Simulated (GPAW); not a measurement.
**Core-hole calculation of the C K edge in C on a Si site in HfSi2**

Aim: near-edge spectra at the defect, next to it and farther off in C on a Si site in HfSi2.

Method: X-ray absorption from dipole matrix elements to empty bands, plane-wave PAW PBE, without spin-orbit coupling, in GPAW 26.7.0.

### Step 1. The structure

The cell holds 24 atoms: 8 Hf, 1 C and 15 Si. Cell: a = 7.344 Å, b = 7.513 Å, c = 8.155 Å, α = 83.7°, β = 116.8°, γ = 104.1°. It derives from HfSi2. C on a Si site, neutral, in a 24-site supercell of HfSi2.

### Step 2. Relaxation

Bond lengths around the absorber set the edge shape, so the atoms are relaxed before any spectrum.

The input, relax.py:

```python
import numpy as np
from ase import Atoms
from ase.parallel import parprint, paropen
from gpaw import GPAW, PW, FermiDirac, Mixer, MixerDif, setup_paths
from ase.optimize import BFGS

atoms = Atoms('Hf8CSi15',
    cell=[[-7.344, 0, 0],
     [1.836, -7.285, 0],
     [3.672, 0, 7.282]],
    scaled_positions=[[0.6155, 0.212, 0.125],
     [0.8655, 0.212, 0.625],
     [0.1155, 0.212, 0.125],
     [0.3655, 0.212, 0.625],
     [0.1345, 0.788, 0.375],
     [0.3845, 0.788, 0.875],
     [0.6345, 0.788, 0.375],
     [0.8845, 0.788, 0.875],
     [0.9375, 0.5, 0.125],
     [0.1875, 0.5, 0.625],
     [0.4375, 0.5, 0.125],
     [0.6875, 0.5, 0.625],
     [0.8125, 0.5, 0.375],
     [0.0625, 0.5, 0.875],
     [0.3125, 0.5, 0.375],
     [0.5625, 0.5, 0.875],
     [0.783, 0.882, 0.125],
     [0.033, 0.882, 0.625],
     [0.283, 0.882, 0.125],
     [0.533, 0.882, 0.625],
     [0.967, 0.118, 0.375],
     [0.217, 0.118, 0.875],
     [0.467, 0.118, 0.375],
     [0.717, 0.118, 0.875]],
    pbc=True)
atoms.calc = GPAW(legacy_gpaw=True, mode=PW(400, force_complex_dtype=True), xc='PBE', setups={},
    kpts={'size': (3, 3, 3), 'gamma': True}, occupations=FermiDirac(0.08),
    charge=0, mixer=Mixer(0.1, 5, 50), maxiter=150,
    convergence={'density': 0.0001, 'eigenstates': 1e-6}, txt='relax.txt')
steps = []
opt = BFGS(atoms, logfile='-')
opt.attach(lambda: steps.append([atoms.get_potential_energy(), float(np.linalg.norm(atoms.get_forces(), axis=1).max())]))
done = opt.run(fmax=0.06, steps=35)
out = dict(done=bool(done), steps=steps, frac=atoms.get_scaled_positions().tolist())
import json
with paropen('out.json', 'w') as f:
    json.dump(out, f)
```

On the command line:

```
$ OMP_NUM_THREADS=1 mpirun -n 4 gpaw python relax.py
```

Numbers of over 12 decimals in the logs are rounded to 6 here.

Output:

```text
Input parameters:
  convergence: {density: 0.0001,
                eigenstates: 1e-06}
  kpts: {gamma: True,
         size: (3, 3, 3)}
  maxiter: 150
  mixer: {backend: pulay,
          beta: 0.1,
          method: separate,
          nmaxold: 5,
          weight: 50}
  mode: {ecut: 400.0,
         force_complex_dtype: True,
         name: pw}
  occupations: {fixmagmom: False,
                name: fermi-dirac,
[...]
Forces in eV/Ang:
[...]
22 Si   -0.01636   -0.00076    0.01547
 23 Si    0.00557   -0.00281   -0.03128
Step     Time          Energy          fmax
BFGS:    0 04:57:54     -159.780907        0.734849
BFGS:    1 04:59:32     -159.872322        0.615073
BFGS:    2 05:01:51     -160.145494        0.258264
BFGS:    3 05:03:07     -160.152070        0.203570
[...]
BFGS:   27 05:40:46     -160.415586        0.063816
BFGS:   28 05:41:54     -160.416242        0.032630
[key lines of the parts left out:]
Converged after 6 iterations.
Dipole moment: (9.156808, 0.228989, 3.902144) |e|*Ang
Free energy:   -160.416242
Fermi level: 10.00820
```

Elapsed: 47 min, on 4 MPI ranks of Arm Neoverse N1, shared host; peak memory 0.45 GiB.

In 28 steps the energy fell by 634 meV (energies extrapolated to zero smearing) and the largest force to 0.033 eV/Å. Atom 9 (C; the text counts from 1, the script from 0) is among those that moved most, by 0.50 Å.

### Step 3. Ground state of the crystal

The ground state comes first: it tells whether the system has a gap, which decides how the excited electron is treated.

The input, scf.py:

```python
import numpy as np
from ase import Atoms
from ase.parallel import parprint, paropen
from gpaw import GPAW, PW, FermiDirac, Mixer, MixerDif, setup_paths
from gpaw.test import gen
setup_paths.insert(0, '.')
gen('C', name='nch1s', xcname='PBE', corehole=(1, 0, 0), write_xml=True)
from gpaw.mpi import world
world.barrier()

atoms = Atoms('Hf8CSi15',
    cell=[[-7.344, 0, 0],
     [1.836, -7.285, 0],
     [3.672, 0, 7.282]],
    scaled_positions=[[0.623682, 0.2154301, 0.1250046],
     [0.8650407, 0.2115977, 0.6212088],
     [0.1113235, 0.2193919, 0.1250004],
     [0.3688354, 0.2115995, 0.6287955],
     [0.1318273, 0.7850473, 0.3672401],
     [0.3879392, 0.7894084, 0.8738087],
     [0.6391284, 0.7894086, 0.376191],
     [0.889589, 0.7850586, 0.882751],
     [0.8674627, 0.4909787, 0.1250134],
     [0.1845791, 0.4994926, 0.6231707],
     [0.4297621, 0.5009282, 0.1249996],
     [0.6864055, 0.499494, 0.6268339],
     [0.823147, 0.5022011, 0.3567747],
     [0.0671543, 0.5018719, 0.869571],
     [0.3225815, 0.5018697, 0.380429],
     [0.591399, 0.5022064, 0.8932474],
     [0.7867056, 0.8943774, 0.1249988],
     [0.039367, 0.8893617, 0.6265391],
     [0.2887062, 0.8918902, 0.1249993],
     [0.5378215, 0.8893629, 0.6234577],
     [0.9677471, 0.1057871, 0.3775855],
     [0.2136108, 0.1091797, 0.8774376],
     [0.4611691, 0.1091785, 0.3725639],
     [0.715161, 0.1057889, 0.8724169]],
    pbc=True)
atoms.calc = calc = GPAW(legacy_gpaw=True, mode=PW(400, force_complex_dtype=True), xc='PBE', setups={8: 'nch1s'},
    kpts={'size': (2, 2, 2), 'gamma': True}, occupations=FermiDirac(0.05),
    charge=0, mixer=Mixer(0.1, 5, 50), maxiter=150,
    convergence={'density': 0.0001, 'eigenstates': 1e-6}, txt='scf.txt')
energy = atoms.get_potential_energy() + calc.get_reference_energy()
ef = calc.get_fermi_level()
out = dict(energy=energy, fermi=ef, forces=atoms.get_forces().tolist())
parprint(f'all-electron energy {energy:.4f} eV, Fermi level {ef:.4f} eV')
ev = np.array([[calc.get_eigenvalues(k, s) for k in range(len(calc.get_ibz_k_points()))] for s in range(calc.get_number_of_spins())])
out['homo'], out['lumo'], out['counts'] = ev[ev < ef].max(), ev[ev > ef].min(), sorted(set((ev < ef).sum((0, 2)).tolist()))
out['filled'] = (ev[:, 0] < ef).sum(1).tolist()
import json
with paropen('out.json', 'w') as f:
    json.dump(out, f)
```

On the command line:

```
$ OMP_NUM_THREADS=1 mpirun -n 4 gpaw python scf.py
```

Output:

```text
Input parameters:
  convergence: {density: 0.0001,
                eigenstates: 1e-06}
  kpts: {gamma: True,
         size: (2, 2, 2)}
  maxiter: 150
  mixer: {backend: pulay,
          beta: 0.1,
          method: separate,
          nmaxold: 5,
          weight: 50}
  mode: {ecut: 400.0,
         force_complex_dtype: True,
         name: pw}
  occupations: {fixmagmom: False,
                name: fermi-dirac,
                width: 0.05}
  setups: {8: nch1s}
  xc: PBE

Initialize ...

[... PAW data sets ...]

Reference energy: -3398411.714145  # eV

Spin-paired calculation

[... convergence settings ...]
Symmetries present (total): 1
  [... symmetry matrices ...]

8 k-points: 2 x 2 x 2 Monkhorst-Pack grid + [1/4,1/4,1/4]
8 k-points in the irreducible part of the Brillouin zone
       k-points in crystal coordinates                weights
   0:     0.00000000    0.00000000    0.00000000          1/8
   1:     0.00000000    0.00000000    0.50000000          1/8
   2:     0.00000000    0.50000000    0.00000000          1/8
   3:     0.00000000    0.50000000    0.50000000          1/8
   4:     0.50000000    0.00000000    0.00000000          1/8
   5:     0.50000000    0.00000000    0.50000000          1/8
   6:     0.50000000    0.50000000    0.00000000          1/8
   7:     0.50000000    0.50000000    0.50000000          1/8

Wave functions: Plane wave expansion
  Cutoff energy: 400.000 eV
  Number of coefficients (min, max): 7050, 7090
  Pulay-stress correction: 0.000000 eV/Ang^3 (de/decut=0.000000)
  Using FFTW library
  Wavefunction extrapolation:
    Improved wavefunction reuse through dual PAW basis

Occupation numbers: Fermi-Dirac:
  width: 0.0500  # eV

Eigensolver
   Davidson(niter=2)

Densities:
  Coarse grid: 35*35*40 grid
  Fine grid: 70*70*80 grid
  Total Charge: 0.000000

Density mixing:
  Method: separate
  Backend: pulay
  Linear mixing parameter: 0.1
  old densities: 5
  Width of damping distribution: 1.1
  Damping of long wavelength oscillations: 50

[... Hamiltonian set-up ...]
Number of atoms: 24
Number of atomic orbitals: 168
Number of bands in calculation: 100
Number of valence electrons: 160
Bands to converge: occupied

... initialized

Initializing position-dependent things.

Density initialized from atomic densities
Creating initial wave functions:
  100 bands from LCAO basis set

                    Si       Si

                      Si       Si
               HfHf     HHf
           Si     SiSi     Si

             Si     SiSi     Si
               Hf       Hf
          C     Hf       Hf
                  Si
            Si      Si

Atomic positions and initial magnetic moments

Positions:
   0 Hf    -3.725774   -1.569408    0.910283    ( 0.0000,  0.0000,  0.0000)
   1 Hf    -3.683287   -1.541489    4.523642    ( 0.0000,  0.0000,  0.0000)
   2 Hf     0.044245   -1.598270    0.910253    ( 0.0000,  0.0000,  0.0000)
   3 Hf    -0.011293   -1.541502    4.578889    ( 0.0000,  0.0000,  0.0000)
   4 Hf     1.821713   -5.719070    2.674242    ( 0.0000,  0.0000,  0.0000)
   5 Hf     1.808954   -5.750840    6.363075    ( 0.0000,  0.0000,  0.0000)
   6 Hf    -1.863031   -5.750842    2.739423    ( 0.0000,  0.0000,  0.0000)
[...]
21 Si     1.853647   -0.795374    6.389501    ( 0.0000,  0.0000,  0.0000)
  22 Si    -1.818320   -0.795365    2.713010    ( 0.0000,  0.0000,  0.0000)
  23 Si    -1.854399   -0.770672    6.352940    ( 0.0000,  0.0000,  0.0000)

Unit cell:
           periodic     x           y           z      points  spacing
  1. axis:    yes   -7.344000    0.000000    0.000000    35     0.1828
  2. axis:    yes    1.836000   -7.285000    0.000000    35     0.2081
  3. axis:    yes    3.672000    0.000000    7.282000    40     0.1821

  Lengths:   7.344000   7.512797   8.155434
  Angles:   83.682729 116.759849 104.145375

Effective grid spacing dv^(1/3) = 0.1996

iter:   1  -161.025097
iter:   2  -160.601472   -0.93  -1.15
iter:   3  -160.076165   -1.40  -1.21
iter:   4  -160.075304   -1.39  -1.33
iter:   5  -160.406032   -1.55  -1.55
iter:   6  -160.261238   -2.59  -2.09
iter:   7  -160.240083   -2.34  -2.37
iter:   8  -160.232541c  -3.50  -2.45
iter:   9  -160.230494c  -4.07  -2.61
iter:  10  -160.229596c  -4.53  -2.82
iter:  11  -160.229389c  -5.05  -3.15
iter:  12  -160.229363c  -5.29  -3.46
iter:  13  -160.229366c  -6.19c -3.60
iter:  14  -160.229386c  -6.00  -3.68
iter:  15  -160.229385c  -6.67c -3.97
iter:  16  -160.229378c  -6.39c -4.14c

Converged after 16 iterations.

Dipole moment: (9.174133, 0.221812, 3.941212) |e|*Ang

Energy contributions relative to reference atoms: (reference = -3398411.714145)

Kinetic:       +163.159167
Potential:     -136.584132
External:        +0.000000
XC:            -182.723480
Entropy (-ST):   -0.043538
Local:           -4.059164
SIC:             +0.000000
--------------------------
Free energy:   -160.251147
Extrapolated:  -160.229378

Showing only first 2 kpts
 Kpt  Band  Eigenvalues  Occupancy
  0    78      9.81902    1.69009
  0    79      9.99790    0.26446
  0    80     10.04509    0.11197
  0    81     10.15630    0.01275

  1    78      9.55618    1.99809
  1    79      9.71597    1.95437
  1    80      9.88491    1.18703
  1    81      9.98801    0.31326

Fermi level: 9.90384

No gap
No difference between direct/indirect transitions

Forces in eV/Ang:
  0 Hf    0.04352    0.08321   -0.00007
  1 Hf    0.07117    0.05661   -0.04611
  2 Hf   -0.02144    0.06946    0.00008
  3 Hf    0.07120    0.05665    0.04612
  4 Hf   -0.02980   -0.16260    0.04645
  5 Hf   -0.06370   -0.11538   -0.01562
  6 Hf   -0.06374   -0.11536    0.01565
[...]
21 Si   -0.04432   -0.15895   -0.00955
 22 Si   -0.04444   -0.15894    0.00957
 23 Si   -0.04328   -0.12357   -0.02286
Scalar-relativistic atomic PBE calculation for C (Carbon, Z=6)
Core hole in 1s state (1s occupation: 2.0)
300 radial gridpoints.
|------------------------------------------------|
|------------------------------------------------|
[... the atom generator's iteration count ...]

Energy contributions:
-------------------------
Kinetic:      +37.662629
XC:            -5.078007
Potential:    -70.349262
-------------------------
Total:        -37.764640

state      eigenvalue         ekin         rmax
-----------------------------------------------
1s^2.0 :   -10.046298    15.958807        0.174
2s^2.0 :    -0.505334     1.651367        1.213
2p^2.0 :    -0.194204     1.221141        1.203
-----------------------------------------------
(units: Bohr and Hartree)

Generating PAW setup
Kinetic energy of the core from tauc = 31.932223
Cutoffs:
rc(s)=1.200
rc(p)=1.200
rc(d)=1.200
rc(vbar)=1.080
rc(comp)=1.200
rc(nct)=1.200

Kinetic energy of the core states: 31.917614
Charge: 0.0
Core electrons: 2.0
Valence electrons: 4.0
Pseudo-core charge: 0.031265
Shape function alpha=6.944
Pseudo-electron charge 4.035260
state    eigenvalue         norm
--------------------------------
2s(2) :    -0.505334     1.046026
*s    :     0.494666
2p(2) :    -0.194204     0.955972
*p    :     0.805796
*d    :     0.000000
--------------------------------

Diagonalizing with gridspacing h=0.050

state   all-electron     PAW
-------------------------------
2s:      -0.505334    -0.505970
2p:      -0.194204    -0.194948
*d:                    0.044948
*f:                    0.074429
-------------------------------
all-electron energy -3398571.9435 eV, Fermi level 9.9038 eV
```

Wall time 1.7 min (4 MPI ranks); peak memory 0.39 GiB; 6.9 min of CPU time.

The mesh shows no gap, so the system is treated as a metal and the core electron is put at the Fermi level (neutral cell).

### Step 4. Cell without a hole, the energy reference

The photon energy needs a difference of total energies, so the cell and mesh of the coming hole run are first run without a hole.

Edit scf.py of step 3 so:

```diff
@@ -40,3 +40,3 @@
 atoms.calc = calc = GPAW(legacy_gpaw=True, mode=PW(400, force_complex_dtype=True), xc='PBE', setups={8: 'nch1s'},
-    kpts={'size': (2, 2, 2), 'gamma': True}, occupations=FermiDirac(0.05),
+    kpts={'size': (3, 2, 3), 'gamma': True}, occupations=FermiDirac(0.1),
     charge=0, mixer=Mixer(0.1, 5, 50), maxiter=150,
```

Output:

```text
Input parameters:
  convergence: {density: 0.0001,
                eigenstates: 1e-06}
  kpts: {gamma: True,
         size: (3, 2, 3)}
  maxiter: 150
  mixer: {backend: pulay,
          beta: 0.1,
          method: separate,
          nmaxold: 5,
          weight: 50}
  mode: {ecut: 400.0,
         force_complex_dtype: True,
         name: pw}
  occupations: {fixmagmom: False,
                name: fermi-dirac,
[...]
2s(2) :    -0.505334     1.046026
*s    :     0.494666
2p(2) :    -0.194204     0.955972
*p    :     0.805796
*d    :     0.000000
--------------------------------

Diagonalizing with gridspacing h=0.050

state   all-electron     PAW
-------------------------------
2s:      -0.505334    -0.505970
2p:      -0.194204    -0.194948
*d:                    0.044948
*f:                    0.074429
-------------------------------
all-electron energy -3398571.9862 eV, Fermi level 9.9808 eV
[key lines of the parts left out:]
Converged after 17 iterations.
Dipole moment: (9.166219, 0.227265, 3.923781) |e|*Ang
Free energy:   -160.395174
Fermi level: 9.98075
```

Run time: 2.3 min. Hardware: 4 MPI ranks; peak memory 0.33 GiB.

Reference energy: -3398571.986 eV with the cores included.

[end of part 1 of 3]

[Banner, clock and machine lines of the logs are left out without a mark of their own.]

[Logs are printed without paths, hosts, clocks, repeated set-up lines and the standing remarks that a program may print on its own settings, such as how far it seeks lower states.]

[Hosts, paths, dates, database ids (printed as entryN), source tags and the programs' standing remarks are cut or masked in the printed files.]

[Lists of maxima count a maximum above −3 eV only where it reaches 4 % of the highest in the window and stands out from its surroundings by 2 % of it (1.5 % where it reaches 55 %); shoulders and weaker maxima are passed over, and of the rest the first, up to two pre-edge ones and the few strongest are named.]
